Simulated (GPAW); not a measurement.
Planning a run of GPAW 26.7.0 on WSe2 (P6_3/mmc). The input:

```python
import json
import numpy as np
from gpaw.mpi import world
from gpaw.response.g0w0 import G0W0

gw = G0W0('full.gpw',
    filename='gw',
    kpts=[0, 2, 4],
    bands=(24, 28),
    ecut=np.float64(163.282),
    integrate_gamma='WS',
    ppa=True,
    ecut_extrapolation=True)
gw.calculate()
res = {mode: {k: v for k, v in r.items() if k != 'sigma_eskwn'}
       for mode, r in gw.all_results.items()}

if world.rank == 0:
    with open('result.json', 'w') as f:
        json.dump(res, f, default=lambda x: x.tolist())
```

The database entry behind the starting cell differs from later determinations by our own check (a about 0.2 % long), so it need not match the best structure at ambient conditions.

```sh
mpirun -n 4 gpaw python run.py
```

The stored states that it reads are on a 6×6×1 mesh. It takes space group P6_3/mmc (No. 194, hexagonal). Conventional cell: a = 3.257 Å, b = 3.257 Å, c = 12.839 Å, α = 90.00°, β = 90.00°, γ = 120.00°. Nearest to W lie 6 Se at 2.51 Å. Nearest to Se lie 3 W at 2.51 Å. Farther neighbours and most contacts between anions are not listed.

Question: Estimate wall time and host memory on 4 MPI ranks of Arm Neoverse V1, shared host.

It took 21 min; on shared hardware allow 11 min to 42 min. Peak host memory was 2.5 GiB.

The screening grows as filled bands × empty bands × pairs of k points, times the square of the screening basis for the matrix.

[Paths, hosts, dates, memory and timing lines, banners, echoed tables and standing remarks are left out of the program output.]

[Logs are printed without paths, hosts, clocks, repeated set-up lines and the standing remarks that a program may print on its own settings, such as how far it seeks lower states.]

[Runs of the session that timed out or met a known fault of the program may be left out.]

[Hosts, paths, dates, database ids (printed as entryN), source tags and the programs' standing remarks are cut or masked in the printed files.]
